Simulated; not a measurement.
## GaN (P6_3mc):V_N, thermodynamic levels from a 32-atom cell

Charge states of V_N in GaN (P6_3mc), set against the band edges. Model: a cell of 32 host atoms with 1 N taken out.

Program: an electronic-structure code. Level of theory: place-levels on r2SCAN runs: charge-transition levels and formation energies with image-charge correction and potential alignment at the atomic sites; PAW set soft_1. Results are calculated unless marked as measured.

Experimental background.

For GaN, wurtzite (bulk w-GaN, literature, 300 K), “Vacancy defect in bulk and at (10overline10) surface of GaN: A combined first-principles theoretical and experimental analysis” (2017, arxiv:1710.05670) quotes earlier work: band gap (direct gap at Gamma) 3.4 eV [Rounded room-temperature literature value quoted in passing in the theory part].

### 1. The starting structure

The cell holds 31 atoms: 16 Ga and 15 N. Its edges and angles: a = 6.367 Å, b = 6.367 Å, c = 10.368 Å, α = 90.0°, β = 90.0°, γ = 120.0°. It derives from GaN (space group P6_3mc). Nearest the centre at fractional (0.333, 0.667, 0.438): Ga2 at 1.95 Å, Ga25 at 1.95 Å, Ga10 at 1.95 Å, Ga9 at 1.95 Å, N27 at 3.18 Å, N4 at 3.18 Å, N11 at 3.18 Å, N8 at 3.18 Å.

Coordinates:

```xyz
31
Lattice="6.3665 0.0000 0.0000 -3.1833 5.5136 0.0000 0.0000 0.0000 10.3677" Properties=species:S:1:pos:R:3 pbc="T T T"
Ga    1.5916    0.9189    2.5873
Ga    0.0000    1.8379    5.1792
N     1.5916    0.9189    4.5405
N     0.0000    1.8379    1.9486
Ga    1.5916    0.9189    7.7711
Ga    0.0000    1.8379   10.3630
N     1.5916    0.9189    9.7243
N     0.0000    1.8379    7.1324
Ga    0.0000    3.6757    2.5873
Ga   -1.5916    4.5947    5.1792
N    -1.5916    4.5947    1.9486
Ga    0.0000    3.6757    7.7711
Ga   -1.5916    4.5947   10.3630
N     0.0000    3.6757    9.7243
N    -1.5916    4.5947    7.1324
Ga    4.7749    0.9189    2.5873
Ga    3.1833    1.8379    5.1792
N     4.7749    0.9189    4.5405
N     3.1833    1.8379    1.9486
Ga    4.7749    0.9189    7.7711
Ga    3.1833    1.8379   10.3630
N     4.7749    0.9189    9.7243
N     3.1833    1.8379    7.1324
Ga    3.1833    3.6757    2.5873
Ga    1.5916    4.5947    5.1792
N     3.1833    3.6757    4.5405
N     1.5916    4.5947    1.9486
Ga    3.1833    3.6757    7.7711
Ga    1.5916    4.5947   10.3630
N     3.1833    3.6757    9.7243
N     1.5916    4.5947    7.1324
```

The host's dielectric constants go in as inputs: (5.83, 5.83, 6.02) for the electrons alone, (10.10, 10.10, 11.19) with the ions, computed on the host (DFPT, PBEsol, on the r2SCAN cell), and a cell off the functional's own equilibrium shifts the ionic part.

The cell's shortest repeat is 6.4 Å.

### 2. Charge states

A transition level is the Fermi level at which two charge states cost the same, so each charge needs its own total energy, at its own relaxed structure.

Each atom starts 0.05 Å or so off its site in a random direction: a symmetric start keeps its symmetry, and would miss off-centre moves and Jahn–Teller distortions. Forces are taken on a 2×2×2 shifted mesh. The cell holds 1 electron more than the neutral one, with a uniform background that keeps it neutral on the whole.

The sampling was tested on the host first: at the k-points planned (1x1x1 shifted 0.25 0.25 0.25) its energy lies -0.124 eV an atom from the dense-mesh value, a large miss, so this sampling is coarse for the host.

One state's input; the others differ in charge, spin, start and seed, and in occupations where the table says so.

Input file qm1.relax/input.yaml:

```yaml
crystal:
  lattice:
    - [6.36654509, 0.0, 0.0]
    - [-3.18327254, 5.51358978, 0.0]
    - [0.0, 0.0, 10.36766323]
  atoms:
    - { symbol: Ga, position: [0.33333333, 0.16666667, 0.24955312] }
    - { symbol: Ga, position: [0.16666667, 0.33333333, 0.49955312] }
    - { symbol: "N", position: [0.33333333, 0.16666667, 0.43794688] }
    - { symbol: "N", position: [0.16666667, 0.33333333, 0.18794688] }
    - { symbol: Ga, position: [0.33333333, 0.16666667, 0.74955312] }
    - { symbol: Ga, position: [0.16666667, 0.33333333, 0.99955312] }
    - { symbol: "N", position: [0.33333333, 0.16666667, 0.93794688] }
    - { symbol: "N", position: [0.16666667, 0.33333333, 0.68794688] }
    - { symbol: Ga, position: [0.33333333, 0.66666667, 0.24955312] }
    - { symbol: Ga, position: [0.16666667, 0.83333333, 0.49955312] }
    - { symbol: "N", position: [0.16666667, 0.83333333, 0.18794688] }
    - { symbol: Ga, position: [0.33333333, 0.66666667, 0.74955312] }
    - { symbol: Ga, position: [0.16666667, 0.83333333, 0.99955312] }
    - { symbol: "N", position: [0.33333333, 0.66666667, 0.93794688] }
    - { symbol: "N", position: [0.16666667, 0.83333333, 0.68794688] }
    - { symbol: Ga, position: [0.83333333, 0.16666667, 0.24955312] }
    - { symbol: Ga, position: [0.66666667, 0.33333333, 0.49955312] }
    - { symbol: "N", position: [0.83333333, 0.16666667, 0.43794688] }
    - { symbol: "N", position: [0.66666667, 0.33333333, 0.18794688] }
    - { symbol: Ga, position: [0.83333333, 0.16666667, 0.74955312] }
    - { symbol: Ga, position: [0.66666667, 0.33333333, 0.99955312] }
    - { symbol: "N", position: [0.83333333, 0.16666667, 0.93794688] }
    - { symbol: "N", position: [0.66666667, 0.33333333, 0.68794688] }
    - { symbol: Ga, position: [0.83333333, 0.66666667, 0.24955312] }
    - { symbol: Ga, position: [0.66666667, 0.83333333, 0.49955312] }
    - { symbol: "N", position: [0.83333333, 0.66666667, 0.43794688] }
    - { symbol: "N", position: [0.66666667, 0.83333333, 0.18794688] }
    - { symbol: Ga, position: [0.83333333, 0.66666667, 0.74955312] }
    - { symbol: Ga, position: [0.66666667, 0.83333333, 0.99955312] }
    - { symbol: "N", position: [0.83333333, 0.66666667, 0.93794688] }
    - { symbol: "N", position: [0.66666667, 0.83333333, 0.68794688] }
  host:
    repeats: [2, 2, 2]
    atoms:
      - { symbol: Ga, position: [0.66666667, 0.33333333, 0.49910624] }
      - { symbol: Ga, position: [0.33333333, 0.66666667, 0.99910624] }
      - { symbol: "N", position: [0.66666667, 0.33333333, 0.87589376] }
      - { symbol: "N", position: [0.33333333, 0.66666667, 0.37589376] }
total_charge: -1
basis:
  ecutwfc: 500
  xc_grid: 2
hamiltonian:
  xc: r2scan
  pseudopotentials: { kind: paw, paw: { folder: soft_1 } }
kpoints:
  mp_grid: { grid: [2, 2, 2], shift: [0.5, 0.5, 0.5] }
scf:
  occupations: { method: fixed }
  max_iter: 60
output:
  forces: true
  charged_corrections:
    epsilon: [5.83, 5.83, 6.02]
    static_epsilon: [10.1, 10.1, 11.19]
    defect_position: [0.333333, 0.666667, 0.437947]
relax:
  f_tol: 0.02
  max_steps: 80
  random_displacement: { amplitude: 0.05, seed: 8025 }
checkpoint:
  write: "../qm1.relax.run"
  compress: false
  write_wavefunctions: true
  write_every: 100000
```

Started as:

```bash
dft run input.yaml --threads 4 --pin off --max-ram 7536MiB --backend cpu --events-out ev --progress --plain --runs-dir out
```

The run of this state that the levels use, under r2SCAN:

Input file qm1.point/input.yaml:

```yaml
crystal:
  checkpoint: "../qm1.relax.run"
  host: checkpoint
total_charge: -1
basis:
  ecutwfc: 500
  xc_grid: 2
hamiltonian:
  xc: r2scan
  pseudopotentials: { kind: paw, paw: { folder: soft_1 } }
kpoints:
  mp_grid: { grid: [2, 2, 2], shift: [0.5, 0.5, 0.5] }
scf:
  occupations: { method: fermi_dirac, width: 0.01 }
  max_iter: 60
output:
  forces: true
  eigenvalues: true
  charged_corrections:
    epsilon: [5.83, 5.83, 6.02]
    static_epsilon: [10.1, 10.1, 11.19]
    defect_position: [0.333333, 0.666667, 0.437947]
  eigenstates: { localisation: true }
  populations: true
  band_densities: [{ bands: [v1, v1] }, { bands: [c1, c1] }]
  write_density: true
  write_potential: true
  volumetric_format: npy
  elf: true
checkpoint:
  read: "../qm1.relax.run"
  write: "../qm1.point.run"
  compress: false
  write_wavefunctions: false
  write_every: 100000
```

Relaxations under r2SCAN at a 2×2×2 shifted mesh; times on 4 threads of Intel Xeon at 2.60GHz (Ice Lake), shared host:

```
charge  moment (μB)  occupations        outcome  steps  largest displacement against the far atoms (Å)     time
    −1            0        fixed      converged     11                                            0.32     99 s
     0            1        fixed      converged     12                                            0.14  4.4 min
    +1            0        fixed      converged      6                                            0.08     61 s
    +2            1        fixed      converged      6                                            0.32  2.3 min
    +3            0        fixed  not converged      1                                               -     55 s
    +3            0  fermi-dirac      converged      7                                            0.45     80 s
    −1            2        fixed      converged     11                                            0.17  4.1 min
    +3            2        fixed      converged      7                                            0.30  2.7 min
```

Single points under r2SCAN at a 2×2×2 shifted mesh; times on 4 threads of Intel Xeon at 2.60GHz (Ice Lake), shared host:

```
charge  moment (μB)  occupations    outcome   time
    −1            0  fermi-dirac  converged  9.2 s
     0            1  fermi-dirac  converged   21 s
    +1            0  fermi-dirac  converged  8.9 s
    +2            1  fermi-dirac  converged   21 s
    +3            0  fermi-dirac  converged  7.8 s
    −1            2  fermi-dirac  converged   27 s
    +3            2  fermi-dirac  converged   35 s
```

Distances (Å) from the ideal centre to the nearest atoms after relaxation with r2SCAN:

```
charge  moment (μB)       1.       2.       3.       4.      5.      6.
    −1            0  Ga 1.69  Ga 1.85  Ga 1.88  Ga 1.91  N 3.05  N 3.09
    −1            2  Ga 1.79  Ga 1.81  Ga 1.83  Ga 1.87  N 3.13  N 3.15
     0            1  Ga 1.82  Ga 1.91  Ga 1.93  Ga 1.96  N 3.11  N 3.13
    +1            0  Ga 1.94  Ga 1.96  Ga 1.99  Ga 2.04  N 3.16  N 3.16
    +2            1  Ga 2.06  Ga 2.09  Ga 2.09  Ga 2.26  N 3.17  N 3.17
    +3            0  Ga 2.19  Ga 2.19  Ga 2.20  Ga 2.39  N 3.17  N 3.17
    +3            2  Ga 2.07  Ga 2.08  Ga 2.08  Ga 2.24  N 3.16  N 3.17
```

(Part 1 of 2 ends here.)

[Logs are printed without paths, hosts, clocks, repeated set-up lines and the standing remarks that a program may print on its own settings, such as how far it seeks lower states.]

[Hosts, paths, dates, database ids (printed as entryN), source tags and the programs' standing remarks are cut or masked in the printed files.]

[Where a table of states has a column of steps, it counts the stored structures, which are thinned; the runs took as many ionic steps or more.]

[A defect's name tells the site on which it was built; relaxed atoms can leave that site.]

[For some hosts the program warned that the k-mesh of the response run may be too coarse for force constants and the static dielectric constant; such warnings are not shown here.]
